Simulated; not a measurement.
# Cost against accuracy in the optics of AgBr

How far do the settings move the optical read-outs of AgBr? The cell comes from an older database entry, whose edges can differ from later determinations, mostly by under a per cent.

Method: DFT, PBE, plane-wave PAW, default files, scalar-relativistic, independent-particle optical response without local fields.

The database entry behind the starting cell differs from later determinations by our own check (about 0.6 % short of the room-temperature cell), so it need not match the best structure at ambient conditions.

### 1. The structure

It takes space group Fm-3m (No. 225, cubic). Conventional cell: a = 5.740 Å, b = 5.740 Å, c = 5.740 Å, α = 90.00°, β = 90.00°, γ = 90.00°. Nearest to Ag lie 6 Br at 2.87 Å. Nearest to Br lie 6 Ag at 2.87 Å. Farther neighbours and most contacts between anions are not listed.

### 2. Spectrum

The spectrum is a sum over vertical transitions between filled and empty bands at the fixed density, so many empty bands are needed.

input.yaml reads:

```yaml
crystal:
  lattice:
    - [0.0, 2.87015, 2.87015]
    - [2.87015, 0.0, 2.87015]
    - [2.87015, 2.87015, 0.0]
  atoms:
    - { symbol: Ag, position: [0.0, 0.0, 0.0] }
    - { symbol: Br, position: [0.5, 0.5, 0.5] }
kpoints:
  mp_grid: { grid: [7, 7, 7] }
scf:
  occupations: { method: fixed }
hamiltonian:
  xc: pbe
  pseudopotentials: { kind: paw }
output:
  optics:
    e_range: [0, 22]
    de: 0.05
    sigma: 0.1
    nscf_kmesh: { grid: [10, 10, 10] }
    bands: { spectra_wanted_up_to: 22 }
```

The run is started by

```bash
$ dft run input.yaml --threads 4 --pin off --max-ram 8192MiB --backend cpu --events-out ev --progress --plain --runs-dir out
```

Numbers of over 12 decimals in the logs are rounded to 6 here.

What it wrote:

```text
[...]
Crystal: 2 atoms, lattice volume = 47.287 Å³
Basis set: ecut = 420 eV, 941 PW (Γ)
Bands: 17, of which v1, the nominal top of the filled ones, is band 13 counted from 1 (12 counted from 0)
[...]
Space group: Fm-3m (ITA 225), of the structure as read, at distance tolerance 3.6e-5 Å
k-points: 20 of 343
[...]
preconditioner: auto → none  [insulator: Δε(μ)=0.743 eV  Ē_g=10.606 eV  n_scr=14 (ndim 8)  ℏωp=22.9 eV  f_vac=0.022  ε∞_Penn≈5.7]
[...]
SCF 1 converged in 7 iterations: F = -10374.348644 eV  dr2 = 1.25e-12
[...]
SCF converged after 7 iterations
Free energy (F): -10374.348644 eV
[...]
Fermi energy:    8.135042 eV
[...]
(head of the table of spectra)
# eps_inf(xx yy zz) = 6.406495 6.406495 6.406495
# eps_inf_bands = all
# eps_inf_summed_bands(xx yy zz) = 6.332858 6.332858 6.332858
# eps_inf_completed(xx yy zz) = 6.406495 6.406495 6.406495
# k_sum = mesh_cells
# eps2_relative_error = 0.0017
# eps_inf_relative_error = 0.0038
# f_sum_n_eff(xx yy zz) = 16.198926 16.198926 16.198926 of n_electrons = 26.000000
# f_sum_n_eff_momentum_only(xx yy zz) = 12.128675 12.128675 12.128675
# n_bands = 41
# n_bands_set_by = photon_energy
# valid_up_to_ev = 34.287249
# evaluated_top_ev = 128.900000
# all_electron_strengths = true
# band_completion = completed
# lanczos_steps = 6
# wanted_up_to_ev = 22.000000
# change_inside_cells = 0.0003 (estimated)
```

The job ended after 5.8 s (4 threads of Intel Xeon 6975P-C (Granite Rapids), shared host; peak memory 0.71 GiB).

Numbers from this step:

| Property | Result |
| --- | --- |
| electronic dielectric constant ε∞, mean over x, y and z (by symmetry where fewer were run) | 6.406 |
| absorption onset, first axis (α over 10⁴ cm⁻¹, or the direct gap if that lies higher) | 2.607 eV |
| main peak of Im epsilon, first axis | 4.491 eV |
| photocurrent from vertical transitions in a film 500 nm thick on a perfect mirror (two passes), AM1.5G, no front reflection, all carriers collected | 4.935 mA/cm² |
| least direct gap on the mesh | 2.607 eV |
| bands summed | 41 |
| spectra valid up to | 34.29 eV |
| program's estimate of the k-sum error in Im epsilon | 0.17 % |
| electrons in the f-sum | 16.20 |

Im ε, any direction against photon energy; read off at these points:

```
photon energy (eV)  Im ε, any direction
              2.00                    0
              2.50               0.0592
              3.00                 2.31
              3.50                 3.20
              4.00                 8.56
              4.50                 13.3
              5.00                 8.46
              5.50                 4.25
              5.90                 5.24
              6.00                 5.09
              6.50                 3.84
              7.00                 3.60
              7.50                 4.45
              7.80                 5.49
              8.00                 5.36
              8.50                 4.33
              9.00                 3.53
              9.50                 3.73
             10.00                 3.83
             10.50                 3.87
             11.00                 2.98
             11.50                 2.60
             12.00                 2.33
             12.50                 1.44
             13.00                 1.06
             13.50                0.992
             14.00                 1.02
             14.50                 1.01
             15.00                 1.09
             15.50                 1.16
             16.00                 1.15
             16.50                0.914
             17.00                0.945
             17.50                 1.16
             18.00                 1.09
             18.50                0.989
             19.00                0.942
             19.50                0.949
             20.00                0.784
             20.50                0.735
             21.00                0.703
             21.50                0.627
             22.00                0.578
```

The most distinct maxima of the Im ε, any direction lie at 4.50 and 7.80 eV, the highest at 4.5 eV. 

### 3. Sum at the mesh points, 10×10×10

Without k·p interpolation the sum runs over the mesh points alone, as most programs do it; it is cheaper and noisier.

Changes to input.yaml since step 2:

```diff
@@ -21,2 +21,3 @@
     nscf_kmesh: { grid: [10, 10, 10] }
+    kdotp_interpolation: "off"
     bands: { spectra_wanted_up_to: 22 }
```

What it wrote:

```text
[...]
Crystal: 2 atoms, lattice volume = 47.287 Å³
Basis set: ecut = 420 eV, 941 PW (Γ)
Bands: 17, of which v1, the nominal top of the filled ones, is band 13 counted from 1 (12 counted from 0)
[...]
k-points: 20 of 343
[...]
SCF 1 converged in 7 iterations: F = -10374.348644 eV  dr2 = 1.25e-12
[...]
SCF converged after 7 iterations
Free energy (F): -10374.348644 eV
[...]
Fermi energy:    8.135042 eV
[...]
(head of the table of spectra)
# eps_inf(xx yy zz) = 6.410086 6.410086 6.410086
# eps_inf_bands = all
# eps_inf_summed_bands(xx yy zz) = 6.336382 6.336382 6.336382
# eps_inf_completed(xx yy zz) = 6.410086 6.410086 6.410086
# k_sum = mesh_points (output.optics.kdotp_interpolation: off)
# eps_inf_relative_error = 0.0016
# f_sum_n_eff(xx yy zz) = 16.191893 16.191893 16.191893 of n_electrons = 26.000000
# f_sum_n_eff_momentum_only(xx yy zz) = 12.128213 12.128213 12.128213
# n_bands = 41
# n_bands_set_by = photon_energy
# valid_up_to_ev = 34.950379
# evaluated_top_ev = 128.900000
# all_electron_strengths = true
# band_completion = completed
# lanczos_steps = 7
# wanted_up_to_ev = 22.000000
```

Elapsed: 2.5 s, on 4 threads; peak memory 0.4 GiB; 8 s of CPU time.

Read-outs, printed or worked out from the files:

```
electronic dielectric constant ε∞, mean over x, y and z (by symmetry where fewer were run) : 6.410
spectra valid up to                                                                        : 34.95 eV
electrons in the f-sum                                                                     : 16.19
```

The sum runs over mesh points 0.19 Å⁻¹ apart with no interpolation, so peaks are partly noise of the mesh and static values carry its error.

The Im ε has structure finer than the step of the table below, so its rows give means over 0.5 eV, whole bins alone (the curve runs from 0 to 22 eV). Peaks (eV: height): base run 4.50: 13.3, 7.80: 5.49; sum at the mesh points, 10×10×10 4.05: 12.1, 4.40: 17.9, 4.80: 13.8, 5.25: 6.37, 5.60: 6.15, 6.30: 7.10, 7.90: 6.45.

The runs together. Table of Im ε by photon energy; means over each step:

```
photon energy (eV)  base run  sum at the mesh points, 10×10×10
               2.0         0                                 0
               2.5     0.379                             0.364
               3.0      2.27                              2.08
               3.5      3.32                              3.71
               4.0      8.36                              7.81
               4.5      12.3                              12.3
               5.0      8.00                              8.15
               5.5      4.28                              4.85
               6.0      4.91                              4.24
               6.5      3.86                              4.21
               7.0      3.61                              3.34
               7.5      4.57                              4.91
               8.0      5.28                              5.03
               8.5      4.32                              4.49
               9.0      3.71                              3.54
               9.5      3.88                              4.04
              10.0      3.90                              3.91
              10.5      3.74                              3.72
              11.0      2.89                              2.95
              11.5      2.59                              2.44
              12.0      2.23                              2.38
              12.5      1.49                              1.35
              13.0      1.09                              1.17
              13.5      1.00                              1.01
              14.0      1.01                             0.936
              14.5      1.01                              1.05
              15.0      1.09                              1.15
              15.5      1.17                              1.12
              16.0      1.12                              1.03
              16.5     0.923                              1.10
              17.0     0.963                             0.884
              17.5      1.15                              1.05
              18.0      1.07                              1.15
              18.5     0.996                              1.05
              19.0     0.975                             0.872
              19.5     0.948                             0.938
              20.0     0.777                             0.879
              20.5     0.740                             0.728
              21.0     0.707                             0.666
              21.5     0.636                             0.562
```

ε∞ stays at 6.41 and the least direct gap stays at 2.61 eV, in 42 % of the base run's time.

### 4. Norm-conserving files

Norm-conserving potentials need a higher cutoff and treat the core region otherwise than PAW, so they check the potentials.

This step: DFT, PBE, plane waves, norm-conserving files, scalar-relativistic, independent-particle optical response without local fields.

Changes to input.yaml since step 3:

```diff
@@ -14,3 +14,3 @@
   xc: pbe
-  pseudopotentials: { kind: paw }
+  pseudopotentials: { kind: nc }
 output:
@@ -21,3 +21,2 @@
     nscf_kmesh: { grid: [10, 10, 10] }
-    kdotp_interpolation: "off"
     bands: { spectra_wanted_up_to: 22 }
```

What it wrote:

```text
[...]
Crystal: 2 atoms, lattice volume = 47.287 Å³
Basis set: ecut = 960 eV, 3143 PW (Γ)
Bands: 17, of which v1, the nominal top of the filled ones, is band 13 counted from 1 (12 counted from 0)
[...]
k-points: 20 of 343
[...]
SCF 1 converged in 8 iterations: F = -4748.526057 eV  dr2 = 1.84e-9
[...]
SCF converged after 8 iterations
Free energy (F): -4748.526057 eV
[...]
Fermi energy:    8.177686 eV
[...]
(head of the table of spectra)
# eps_inf(xx yy zz) = 6.420776 6.420776 6.420776
# eps_inf_bands = all
# eps_inf_summed_bands(xx yy zz) = 6.343573 6.343573 6.343573
# eps_inf_completed(xx yy zz) = 6.420776 6.420776 6.420776
# k_sum = mesh_cells
# eps2_relative_error = 0.0021
# eps_inf_relative_error = 0.0038
# f_sum_n_eff(xx yy zz) = 16.359416 16.359416 16.359416 of n_electrons = 26.000000
# f_sum_n_eff_momentum_only(xx yy zz) = 17.350782 17.350782 17.350782
# n_bands = 41
# n_bands_set_by = photon_energy
# valid_up_to_ev = 34.309050
# evaluated_top_ev = 129.000000
# band_completion = completed
# lanczos_steps = 10
# wanted_up_to_ev = 22.000000
# change_inside_cells = 0.0003 (estimated)
```

It took 6.8 s on 4 threads; peak memory 0.79 GiB; 25 s of CPU time.

Numbers from this step:

| Item | Value |
| --- | --- |
| electronic dielectric constant ε∞, mean over x, y and z (by symmetry where fewer were run) | 6.421 |
| absorption onset, first axis (α over 10⁴ cm⁻¹, or the direct gap if that lies higher) | 2.608 eV |
| photocurrent from vertical transitions in a film 500 nm thick on a perfect mirror (two passes), AM1.5G, no front reflection, all carriers collected | 4.926 mA/cm² |
| least direct gap on the mesh | 2.608 eV |
| spectra valid up to | 34.31 eV |
| program's estimate of the k-sum error in Im epsilon | 0.21 % |
| electrons in the f-sum | 16.36 |

The runs together. Im ε against photon energy; read off at these points:

```
photon energy (eV)  base run  norm-conserving files
              2.00         0                      0
              2.50    0.0592                 0.0584
              3.00      2.31                   2.31
              3.50      3.20                   3.20
              4.00      8.56                   8.52
              4.50      13.3                   13.3
              5.00      8.46                   8.47
              5.50      4.25                   4.25
              5.90      5.24                   5.25
              6.00      5.09                   5.11
              6.50      3.84                   3.85
              7.00      3.60                   3.61
              7.50      4.45                   4.46
              7.80      5.49                   5.52
              8.00      5.36                   5.39
              8.50      4.33                   4.36
              9.00      3.53                   3.55
              9.50      3.73                   3.75
             10.00      3.83                   3.84
             10.50      3.87                   3.90
             11.00      2.98                   3.01
             11.50      2.60                   2.63
             12.00      2.33                   2.35
             12.50      1.44                   1.46
             13.00      1.06                   1.07
             13.50     0.992                   1.00
             14.00      1.02                   1.03
             14.50      1.01                   1.02
             15.00      1.09                   1.10
             15.50      1.16                   1.17
             16.00      1.15                   1.17
             16.50     0.914                  0.924
             17.00     0.945                  0.956
             17.50      1.16                   1.18
             18.00      1.09                   1.10
             18.50     0.989                   1.01
             19.00     0.942                  0.954
             19.50     0.949                  0.959
             20.00     0.784                  0.793
             20.50     0.735                  0.742
             21.00     0.703                  0.710
             21.50     0.627                  0.632
             22.00     0.578                  0.583
```

ε∞ goes from 6.41 to 6.42, the least direct gap stays at 2.61 eV, the onset stays at 2.61 eV and the main peak stays at 4.49 eV, at about the same cost.

### 5. All-electron LAPW

An all-electron basis checks the pseudopotential approximation; it sums at mesh points, without interpolation.

This step: DFT, PBE, all-electron LAPW, scalar-relativistic, independent-particle optical response without local fields.

Changes to input.yaml since step 4:

```diff
@@ -14,3 +14,3 @@
   xc: pbe
-  pseudopotentials: { kind: nc }
+  pseudopotentials: { kind: all_electron, lapw: {} }
 output:
```

What it wrote:

```text
[...]
Crystal: 2 atoms, lattice volume = 47.287 Å³
Basis set: ecut = 250.853499 eV, 411 PW (Γ), exchange–correlation at level 2
Bands: 27, of which v1, the nominal top of the filled ones, is band 22 counted from 1 (21 counted from 0)
[...]
k-points: 20 of 343
[...]
SCF 1 converged in 9 iterations: F = -215582.069637 eV  dr2 = 1.36e-12
[...]
SCF converged after 9 iterations
Free energy (F): -215582.069637 eV
[...]
Fermi energy:    9.995695 eV
[...]
(head of the table of spectra)
# eps_inf(xx yy zz) = 6.373389 6.373389 6.373389
# eps_inf_bands = summed_not_served
# eps_inf_summed_bands(xx yy zz) = 6.373389 6.373389 6.373389
# eps_inf_relative_error = 0.0015
# f_sum_n_eff(xx yy zz) = 19.764580 19.764580 19.764580 of n_electrons = 44.000000
# n_bands = 60
# n_bands_set_by = photon_energy
# valid_up_to_ev = 42.874747
# evaluated_top_ev = 278.150000
```

Run time: 6.5 s. Hardware: 4 threads; peak memory 0.44 GiB; 24 s of CPU time.

Read-outs, printed or worked out from the files:

| Item | Value |
| --- | --- |
| electronic dielectric constant ε∞, mean over x, y and z (by symmetry where fewer were run) | 6.373 |
| bands summed | 60 |
| spectra valid up to | 42.87 eV |
| electrons in the f-sum | 19.76 |

The sum runs over mesh points 0.19 Å⁻¹ apart with no interpolation, so peaks are partly noise of the mesh and static values carry its error.

The Im ε has structure finer than the step of the table below, so its rows give means over 0.5 eV, whole bins alone (the curve runs from 0 to 22 eV). Peaks (eV: height): base run 4.50: 13.3, 7.80: 5.49; all-electron LAPW 4.05: 12.1, 4.40: 17.9, 4.80: 13.8, 5.25: 6.37, 5.60: 6.12, 6.35: 7.09, 7.90: 6.44.

The runs together. Im ε against photon energy; means over each step:

```csv
photon energy (eV),base run,all-electron LAPW
2.0,0,0
2.5,0.379,0.362
3.0,2.27,2.08
3.5,3.32,3.71
4.0,8.36,7.78
4.5,12.3,12.2
5.0,8.00,8.17
5.5,4.28,4.86
6.0,4.91,4.24
6.5,3.86,4.22
7.0,3.61,3.33
7.5,4.57,4.90
8.0,5.28,5.03
8.5,4.32,4.49
9.0,3.71,3.55
9.5,3.88,4.03
10.0,3.90,3.91
10.5,3.74,3.72
11.0,2.89,2.95
11.5,2.59,2.45
12.0,2.23,2.38
12.5,1.49,1.35
13.0,1.09,1.17
13.5,1.00,1.01
14.0,1.01,0.938
14.5,1.01,1.05
15.0,1.09,1.15
15.5,1.17,1.12
16.0,1.12,1.02
16.5,0.923,1.10
17.0,0.963,0.882
17.5,1.15,1.05
18.0,1.07,1.14
18.5,0.996,1.05
19.0,0.975,0.871
19.5,0.948,0.935
20.0,0.777,0.876
20.5,0.740,0.727
21.0,0.707,0.662
21.5,0.636,0.559
```

ε∞ goes from 6.41 to 6.37 and the least direct gap stays at 2.61 eV, at about the same cost. This run lacks the estimate for the higher bands; the summed bands alone gave 6.33 in the other. Part of this change is the error of a sum at mesh points without interpolation, not the method.

### 6. Runs side by side

Times are for 4 threads of Intel Xeon 6975P-C (Granite Rapids), shared host. The series side by side:

```
no.                                                 run  electronic dielectric constant ε∞, mean over x, y and z (by symmetry where fewer were run)  least direct gap on the mesh (eV)   time  memory (GiB)
  1                                            spectrum                                                                                       6.406                              2.607  5.8 s          0.71
  2  sum at the mesh points, 10×10×10 (k not converged)                                                                                       6.410                              2.607  2.5 s          0.40
  3                               norm-conserving files                                                                                       6.421                              2.608  6.8 s          0.79
  4                 all-electron LAPW (k not converged)                                                                                       6.373                              2.608  6.5 s          0.44
```

### 7. What came out

| Item | Value |
| --- | --- |
| electronic dielectric constant ε∞, mean over x, y and z (by symmetry where fewer were run) (independent particles) | 6.41 |
| absorption onset, first axis (α over 10⁴ cm⁻¹, or the direct gap if that lies higher) | 2.61 eV |
| main peak of Im epsilon, first axis | 4.49 eV |
| photocurrent from vertical transitions in a film 500 nm thick on a perfect mirror (two passes), AM1.5G, no front reflection, all carriers collected | 4.93 mA/cm² |

**Reading.** ε∞ changes by under 1 % in “all-electron LAPW, against the summed bands alone”, “norm-conserving files” and “sum at the mesh points, 10×10×10”. Lines 0.1 eV wide carry a tail of absorption under the direct gap, past the threshold already at 2.55 eV. Excitons and phonon-assisted transitions are missing, and so are local fields; PBE gaps are as a rule too small, which pulls the onset down and ε∞ up. In the base run ε includes the program's bounded estimate of what the bands above those summed add.

[Logs are printed without paths, hosts, clocks, repeated set-up lines and the standing remarks that a program may print on its own settings, such as how far it seeks lower states.]

[Hosts, paths, dates, database ids (printed as entryN), source tags and the programs' standing remarks are cut or masked in the printed files.]
